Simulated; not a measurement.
# V_Cs in CsGeCl3 (R3m), charge −1, part 2 of 2

Wanted: the geometry of V_Cs at charge −1 in CsGeCl3 (R3m), and the states that it brings. We take a cell of 40 host atoms with 1 Cs taken out.

Plane-wave PAW DFT, PBEsol; relaxation and single points of a defect supercell at fixed charge in a uniform background.

So far: Set-up; Relaxation, PBEsol.

### 3. Single point on the relaxed structure

Level of this step: plane-wave PAW DFT, PBEsol; single point of a charged defect supercell on the structure relaxed with PBEsol.

This run also reports how far each state near the gap is spread.

The input, qm1.point/input.yaml:

```yaml
crystal:
  checkpoint: "../qm1.relax.run"
  host: checkpoint
total_charge: -1
basis:
  ecutwfc: 420
  xc_grid: 2
hamiltonian:
  xc: pbesol
kpoints:
  mp_grid: { grid: [1, 1, 1], shift: [0.25, 0.25, 0.25] }
scf:
  occupations: { method: fixed }
  max_iter: 60
output:
  forces: true
  eigenvalues: true
  charged_corrections:
    epsilon: [5.05, 5.05, 4.92]
    static_epsilon: [20.45, 20.45, 16.14]
    defect_position: [0.499202, 0.499202, 0.499202]
  eigenstates: { localisation: true }
  populations: true
  band_densities: [{ bands: [v1, v1] }, { bands: [c1, c1] }]
  write_density: true
  write_potential: true
  volumetric_format: npy
  elf: true
checkpoint:
  read: "../qm1.relax.run"
  write: "../qm1.point.run"
  compress: false
  write_wavefunctions: false
  write_every: 100000
```

Run with:

```sh
$ dft run input.yaml --threads 4 --pin off --max-ram 6594MiB --backend cpu --events-out ev --progress --plain --runs-dir out
```

Numbers of over 12 decimals in the logs are rounded to 6 here.

What it wrote:

```text
[...]
crystal.checkpoint: the structure is that of <dir>, a `relax` run, at its step 4: its result, under pbesol at a charge of -1 e; 39 atoms read, 0 with a starting moment; crystal.structure_sha256 for this input is
[...]
Crystal: 39 atoms, lattice volume = 1181.649 Å³
Basis set: ecut = 420 eV, 23073 PW (Γ), exchange–correlation on 144×144×144 points (8 copies of the dense FFT grid, shifted against one another)
Bands: 211, of which v1, the nominal top of the filled ones, is band 172 counted from 1 (171 counted from 0)
Symmetry: 1 space group operations
[...]
k-points: 1
[...]
Stability of the state it starts from, as read at its close in the unpolarized treatment: not read negative (Ritz values of 1 − χ₀K, real part plus size of imaginary part, from 1.1 to 2.0, by its mixing steps under no symmetry)
[...]
SCF iter   1: F=—  HF=-98634.789129 eV  |F-HF|=—  |Δ(HF+E_count)|=         —  Δρ=1.60e-6  dr2=3.10e-8  ethr=3.80e-11  ⟨swp⟩=3.0  Hψ=525  notcnv=0
[...]
SCF iter   2: F=-98634.789129 eV  HF=-98634.789129 eV  |F-HF|=8.25e-9  |Δ(HF+E_count)|=   7.03e-9  Δρ=6.78e-7  dr2=9.55e-9  ethr=9.00e-12  ⟨swp⟩=7.0  Hψ=1176  notcnv=0
SCF 1 converged in 2 iterations: F = -98634.789129 eV  dr2 = 9.55e-9
[...]
WARN: The input density's exchange-correlation potential varies sharply where the density is thin. Do not read a vacuum level from v_tot or v_xc, or from such a field of the output density. [...]
SCF converged after 2 iterations
Free energy (F): -98634.789129 eV
[...]
Internal energy: -98634.789129 eV  (E = F + TS)
E sigma→0 (E₀):  -98634.789129 eV
Fermi energy:    3.519450 eV
[...]
--- Forces (eV/Å), atoms counted from 1 ---
  atom   1  Ge     0.00095891    -0.00021551    -0.00393544
  atom   2  Cl    -0.00066834    -0.00042189    -0.00061124
  [... 5 atoms left out ...]
  atom   8  Cl     0.00065448    -0.00098876    -0.00029537
  atom   9  Cl     0.00035321     0.00097558    -0.00137575
  [... 2 atoms left out ...]
  atom  12  Cl    -0.00034601     0.00023250     0.00000697
  [... 1 atom left out ...]
  atom  14  Cl    -0.00023018    -0.00025908    -0.00079380
  [... 4 atoms left out ...]
  atom  19  Cl    -0.00119115    -0.00046817    -0.00135133
  [... 2 atoms left out ...]
  atom  22  Cl    -0.00016888     0.00137124    -0.00097702
  atom  23  Cl     0.00096396    -0.00027463    -0.00058425
  [... 4 atoms left out ...]
  atom  28  Cl     0.00066787    -0.00110624    -0.00146969
  [... 3 atoms left out ...]
  atom  32  Cl     0.00057613     0.00160327    -0.00101678
  [... 7 atoms left out ...]
  max |Σ_I F_I| component: 1.21e-5 eV/Å
[...]
F Makov-Payne    = n/a  (the rows are of the electrons' constant alone; dft place-levels tells what screens the charge)
[...]
--- Band table (eV) ---
[...]
--- Löwdin populations: 39 sites ---
  site symbol       q [e]
     0     Ge     13.5629
     1     Cl      7.3597
  [... 5 atoms left out ...]
     7     Cl      7.3534
     8     Cl      7.3538
  [... 2 atoms left out ...]
    11     Cl      7.3532
  [... 1 atom left out ...]
    13     Cl      7.3534
  [... 4 atoms left out ...]
    18     Cl      7.3492
  [... 2 atoms left out ...]
    21     Cl      7.3534
    22     Cl      7.3534
  [... 4 atoms left out ...]
    27     Cl      7.3494
  [... 3 atoms left out ...]
    31     Cl      7.3493
  [... 7 atoms left out ...]
  spilling = 0.003723 (of n_electrons = 344.000000)
--- Band densities, each state counted as filled ---
  window                                       electrons  max residual (eV)  cut levels
  bands: [v1, v1]                               2.000000             2.3e-9           0
  bands: [c1, c1]                               2.000000             1.4e-4           1
```

The job ended after 10 s (4 threads of Arm Neoverse V2, shared host; peak memory 1.6 GiB).

States next to the filling edge at the first k-point, on the run's own zero (eigenstates.tsv). The participation number counts the atoms that a state is spread over, of 39; bands count from 0.

```tsv
spin	band	energy (eV)	occupation	participation	largest share on	share
both	166	2.346	2.00	27.8	Ge31	0.06
both	167	2.401	2.00	23.7	Ge36	0.10
both	168	2.987	2.00	24.1	Ge6	0.07
both	169	2.988	2.00	24.1	Ge21	0.08
both	170	3.028	2.00	17.8	Ge36	0.12
both	171	3.519	2.00	24.7	Ge1	0.08
both	172	6.376	0.00	20.1	Ge36	0.09
both	173	6.377	0.00	20.1	Ge36	0.09
both	174	6.723	0.00	14.5	Ge26	0.10
both	175	6.729	0.00	23.4	Ge36	0.08
both	176	6.747	0.00	15.7	Ge36	0.12
```

Under PBEsol at one point at (¼, ¼, ¼), the highest filled state is spread over 25 of 39 atoms, and the lowest empty one, 2.86 eV above it, is spread over 20 of 39 atoms.

Löwdin populations of the atoms near the centre, and their excess over far atoms of the same element, which can also hold differences between inequivalent host sites (the log counts sites from 0):

```tsv
atom	distance from the centre (Å)	electrons	excess
Cl8	3.82	7.353	-0.019
Cl9	3.82	7.354	-0.018
Cl12	3.83	7.353	-0.019
Cl2	3.83	7.360	-0.013
Cl22	3.83	7.353	-0.019
Cl23	3.84	7.353	-0.019
Cl14	3.84	7.353	-0.019
Cl3	3.84	7.360	-0.012
```

Smooth density of the highest filled band in the ac plane at fractional y = 0.498, through the centre, with atoms of Cl and Cs within 0.45 Å of it.

Values in units of 1e-2 Å⁻³, 13 rows by 16 columns, each cell a mean:
```
0.0 0.0 0.0 0.0 0.0 0.0 0.0 0.0 0.0 0.0 0.0 0.0 0.0 0.0 0.0 0.0
0.0 0.0 0.0 0.0 0.1 0.0 0.0 0.0 0.0 0.0 0.0 0.0 0.0 0.0 0.0 0.0
0.0 0.0 0.0 0.3 0.7 0.2 0.0 0.0 0.0 0.0 0.0 0.2 0.5 0.1 0.0 0.0
0.0 0.0 0.0 0.2 0.5 0.1 0.0 0.0 0.0 0.0 0.0 0.1 0.3 0.1 0.0 0.0
0.0 0.0 0.0 0.0 0.0 0.0 0.0 0.0 0.0 0.0 0.0 0.0 0.0 0.0 0.0 0.0
0.0 0.0 0.0 0.0 0.0 0.0 0.0 0.0 0.0 0.0 0.0 0.0 0.0 0.0 0.0 0.0
0.0 0.0 0.0 0.0 0.0 0.0 0.0 0.0 0.0 0.0 0.0 0.0 0.0 0.0 0.0 0.0
0.0 0.0 0.0 0.0 0.0 0.0 0.0 0.0 0.0 0.0 0.0 0.0 0.0 0.0 0.0 0.0
0.0 0.0 0.0 0.2 0.3 0.1 0.0 0.0 0.0 0.0 0.0 0.1 0.2 0.1 0.0 0.0
0.0 0.0 0.0 0.6 1.3 0.3 0.0 0.0 0.0 0.0 0.0 0.3 0.9 0.3 0.0 0.0
0.0 0.0 0.0 0.1 0.3 0.1 0.0 0.0 0.0 0.0 0.0 0.0 0.2 0.1 0.0 0.0
0.0 0.0 0.0 0.0 0.0 0.0 0.0 0.0 0.0 0.0 0.0 0.0 0.0 0.0 0.0 0.0
0.0 0.0 0.0 0.0 0.0 0.0 0.0 0.0 0.0 0.0 0.0 0.0 0.0 0.0 0.0 0.0
```
Columns run along a (10.6 Å), rows up along c (10.6 Å). Atoms in or near the plane, at fractional coordinates: Cl at (0.24, 0.24), Cs at (0.50, 0.00), Cl at (0.24, 0.75), Cs at (0.00, 0.50), Cl at (0.76, 0.24), Cs at (0.00, 0.00), Cl at (0.76, 0.75).

Smooth density of the lowest empty band in the ac plane at fractional y = 0.498, through the centre, with atoms of Cl and Cs within 0.45 Å of it.

Ten steps, logarithmic in the rise over the least value, from '0' (-0.01 × 1e-3 Å⁻³) to '9' (5.82 × 1e-3 Å⁻³), each cell a mean:
```
012100000001121012110000001121
122211111111222122211111111222
012222333211221012222233211211
011234676421110011124677532110
011247999752100011136999863110
011258999963100011248999974210
011258999852100000147999974210
000125787631100000025788752110
001002344311000000002344322111
011100011110000000000111112221
111110000000000000000001111222
011000000000000000000000000110
012100000000000000000000001121
122211000000000000000000011222
012211111100000000011122111221
011223454310000000113555421110
011236887631000000135899852100
011258988852100000147999974110
001258889852100000147989974210
000136888642110000025788753110
000013454322110001002455432110
001000112112221111100122222221
111000011111221111110111111221
011000000001110011000001100110
```
Columns run along a (10.6 Å), rows up along c (10.6 Å). Atoms in or near the plane, at fractional coordinates: Cl at (0.24, 0.24), Cs at (0.50, 0.00), Cl at (0.24, 0.75), Cs at (0.00, 0.50), Cl at (0.76, 0.24), Cs at (0.00, 0.00), Cl at (0.76, 0.75).

Valence density in the ac plane at fractional y = 0.498, through the centre, with atoms of Cl and Cs within 0.45 Å of it. It is the smooth field of the valence electrons, not physical close to the nuclei.

Ten even steps from '_' (0.0 e/Å³) to '@' (1.7 e/Å³), each cell a mean:
```
--++++::______________..--**==--++++::______________..==**==
**++--..________________::==++**++--..________________::==++
::....____________________..::::..______________________..::
__________..------..____________________..::----::..________
________..==%%@@%%++..__________________--##@@@@**::________
________::##@@==%%##::________________..==@@++**@@==..______
________..++@@%%@@**::________________..--%%%%@@%%--..______
__________::==++++::____________________..--++++--..________
____________......__________________________....____________
----..________________________________________________..::--
****==..______________________________________________::++**
..==**::____________________________________________..==**--
::++++::____________________________________________..--**==
**++--..______________________________________________::==**
::::..__________________________________________________..::
__________....::....______________________..::::..__________
________..--**%%##--..__________________::++%%##++::________
________::**@@**@@##::________________..==@@####@@==..______
________::**@@**@@##::________________..==@@####@@==..______
________..--**%%##--..__________________::++####++::________
__________....::....______________________..::::..__________
----..__________________..::--==--..__________________..::--
++**==..________________--++**++**==..________________::++**
..++++::______________..==**::..==++::______________..==**--
```
Columns run along a (10.6 Å), rows up along c (10.6 Å). Atoms in or near the plane, at fractional coordinates: Cl at (0.24, 0.24), Cs at (0.50, 0.00), Cl at (0.24, 0.75), Cs at (0.00, 0.50), Cl at (0.76, 0.24), Cs at (0.00, 0.00), Cl at (0.76, 0.75).

### 4. One more run at this charge

The first relaxation is repeated from another random start, with a change in its input.

The input, qm1.try1/input.yaml:

```yaml
crystal:
  lattice:
    - [3.72831768, 2.15254522, 3.06748203]
    - [-3.72831768, 2.15254522, 3.06748203]
    - [0.0, -4.30509043, 3.06748203]
  atoms:
    - { symbol: Cs, position: [0.99539205, 0.99539205, 0.99539205] }
    - { symbol: Ge, position: [0.50771041, 0.50771041, 0.50771041] }
    - { symbol: Cl, position: [0.4930849, 0.4930849, 0.96672776] }
    - { symbol: Cl, position: [0.4930849, 0.96672776, 0.4930849] }
    - { symbol: Cl, position: [0.96672776, 0.4930849, 0.4930849] }
  supercell: [2, 2, 2]
  defects: [{ vacancy: 0 }]
total_charge: -1
basis:
  ecutwfc: 420
  xc_grid: 2
hamiltonian:
  xc: pbesol
kpoints:
  mp_grid: { grid: [1, 1, 1], shift: [0.25, 0.25, 0.25] }
scf:
  occupations: { method: fixed }
  max_iter: 60
output:
  forces: true
  charged_corrections:
    epsilon: [5.05, 5.05, 4.92]
    static_epsilon: [20.45, 20.45, 16.14]
    defect_position: [0.499202, 0.499202, 0.499202]
relax:
  f_tol: 0.1
  max_steps: 40
  random_displacement: { amplitude: 0.05, seed: 3221 }
```

What it wrote:

```text
[...]
Crystal: 39 atoms, lattice volume = 1181.649 Å³
Basis set: ecut = 420 eV, 23073 PW (Γ), exchange–correlation on 144×144×144 points (8 copies of the dense FFT grid, shifted against one another)
Bands: 211, of which v1, the nominal top of the filled ones, is band 172 counted from 1 (171 counted from 0)
Symmetry: 1 space group operations
k-points: 1
[...]
SCF iter   1: F=—  HF=-98634.775368 eV  |F-HF|=—  |Δ(HF+E_count)|=         —  Δρ=6.49e-3  dr2=4.94e-1  ethr=1.77e-3  ⟨swp⟩=5.0  Hψ=724  notcnv=0  defer=37
[...]
SCF iter   7: F=-98634.537826 eV  HF=-98634.537829 eV  |F-HF|=3.38e-6  |Δ(HF+E_count)|=   1.83e-5  Δρ=7.86e-6  dr2=1.80e-6  ethr=2.95e-9  ⟨swp⟩=3.0  Hψ=459  notcnv=0
SCF 1 converged in 7 iterations: F = -98634.537826 eV  dr2 = 1.80e-6
[...]
relax step   1: F+E_penalty+E_count = -98634.53782560 eV  Δ(F+E_penalty+E_count) = +0.000e0 eV  max|allowed force component| = 6.388e-1 eV/Å  Δτ_max = 0.0000 Å  (7 SCF iters, dr2 threshold 1.00e-4 eV, accepted)
[...]
relax step   2: F+E_penalty+E_count = -98634.74710004 eV  Δ(F+E_penalty+E_count) = -2.093e-1 eV  max|allowed force component| = 1.336e-1 eV/Å  Δτ_max = 0.1182 Å  (6 SCF iters, dr2 threshold 2.55e-5 eV, accepted)
[...]
relax step   3: F+E_penalty+E_count = -98634.78826841 eV  Δ(F+E_penalty+E_count) = -4.117e-2 eV  max|allowed force component| = 2.959e-2 eV/Å  Δτ_max = 0.0731 Å  (8 SCF iters, accepted)
NSCF: frozen V_eff on 1 k-points
[...]
SCF converged after 8 iterations
Free energy (F): -98634.788268 eV
[...]
--- Relaxed structure (3 steps of the walk, 3 accepted, 0 SCFs on fresh bases) ---
  F+E_penalty+E_count = -98634.78826841 eV   max|allowed force component| = 2.959e-2 eV/Å
  atoms:
    - { symbol: Ge, position: [0.254307, 0.253920, 0.254589] }
    - { symbol: Cl, position: [0.241552, 0.241113, 0.483130] }
    - { symbol: Cl, position: [0.242168, 0.482394, 0.242360] }
    - { symbol: Cl, position: [0.482792, 0.240744, 0.241694] }
    - { symbol: Cs, position: [0.497326, 0.497478, 1.000961] }
    - { symbol: Ge, position: [0.254964, 0.254819, 0.753715] }
    - { symbol: Cl, position: [0.242016, 0.242242, 0.983973] }
    - { symbol: Cl, position: [0.241743, 0.482857, 0.755025] }
    - { symbol: Cl, position: [0.482881, 0.242068, 0.755414] }
    - { symbol: Cs, position: [0.497116, 1.000583, 0.497620] }
    - { symbol: Ge, position: [0.254895, 0.753289, 0.255462] }
    - { symbol: Cl, position: [0.242633, 0.755183, 0.483344] }
    - { symbol: Cl, position: [0.241624, 0.983387, 0.242100] }
[...]
- { symbol: Cs, position: [0.493932, 0.997733, 0.998279] }
    - { symbol: Ge, position: [0.255467, 0.752556, 0.753069] }
[...]
- { symbol: Cs, position: [0.999824, 0.496977, 0.498333] }
    - { symbol: Ge, position: [0.753372, 0.254965, 0.255314] }
[...]
- { symbol: Cs, position: [0.998951, 0.494309, 0.999029] }
    - { symbol: Ge, position: [0.752868, 0.255143, 0.753386] }
[...]
- { symbol: Cs, position: [0.997784, 0.998279, 0.494552] }
    - { symbol: Ge, position: [0.752542, 0.752772, 0.256332] }
[...]
- { symbol: Cl, position: [0.983118, 0.746163, 0.244317] }
    - { symbol: Cs, position: [0.996000, 0.996098, 0.997147] }
    - { symbol: Ge, position: [0.752227, 0.752203, 0.753004] }
    - { symbol: Cl, position: [0.746512, 0.746820, 0.983498] }
    - { symbol: Cl, position: [0.745790, 0.982653, 0.746200] }
    - { symbol: Cl, position: [0.982851, 0.746519, 0.746889] }
[key lines of the parts left out:]
Fermi energy:    3.522104 eV
```

Wall time 28 s (4 threads); peak memory 1.6 GiB.

What was changed: loose forces. The energy moves by 0.9 meV alone, so this change doesn't matter here.

From the caveats of place-levels on the PBEsol run of this state at one point at (¼, ¼, ¼), each cut to its opening words:

- charge −1: how wide its charge is, is not read beside other atoms or cores, and a band state would take no correction

### 5. Summary of results

| Property | Result |
| --- | --- |
| charge | −1 |
| total moment | none, the run has no spin polarisation |
| energy gained in the first finished relaxation of this state as set up | 0.24 eV, from the randomly displaced start |
| largest displacement from the ideal sites | 0.13 Å |
| atoms nearest to the centre | Cl 3.82, Cl 3.82, Cl 3.83, Cl 3.83, Cl 3.83, Cl 3.84, Cl 3.84, Cl 3.84, Cl 3.85, Cl 3.85, Cl 3.86, Cl 3.86 Å |
| correction by place-levels, image charge and alignment (PBEsol) | 0.54 eV |
| highest filled state at the first k-point | spread over 25 of 39 atoms |
| lowest empty state at the first k-point | 2.86 eV above it, spread over 20 of 39 atoms |

At charge −1 the cell relaxes by 0.24 eV from its start (a figure that depends in part on that start) in its first finished relaxation; after the last one (PBEsol) atoms stand up to 0.13 Å from the ideal sites; at the first k-point the highest filled state is spread over 25 of 39 atoms and the lowest empty one lies 2.86 eV above it. place-levels (PBEsol) holds charge −1 at 0 μB, and puts (0/−1) at -0.02 eV (with band filling) (no change of the lowest state) above the valence top, with a gap of 1.20 eV. The energy fell by 0.239 eV from the randomly displaced start; against the sites as typed, Cl28 ends farthest off, by 0.13 Å, once the mean shift is taken out. Limits: one k-point off the zone centre stands for the whole zone; PBEsol makes the gap too small and tends to spread out bound carriers; spin–orbit coupling, which can matter with heavy atoms, is left out.

[Logs are printed without paths, hosts, clocks, repeated set-up lines and the standing remarks that a program may print on its own settings, such as how far it seeks lower states.]

[Hosts, paths, dates, database ids (printed as entryN), source tags and the programs' standing remarks are cut or masked in the printed files.]

[A defect's name tells the site on which it was built; relaxed atoms can leave that site.]

[For some hosts the program warned that the k-mesh of the response run may be too coarse for force constants and the static dielectric constant; such warnings are not shown here.]
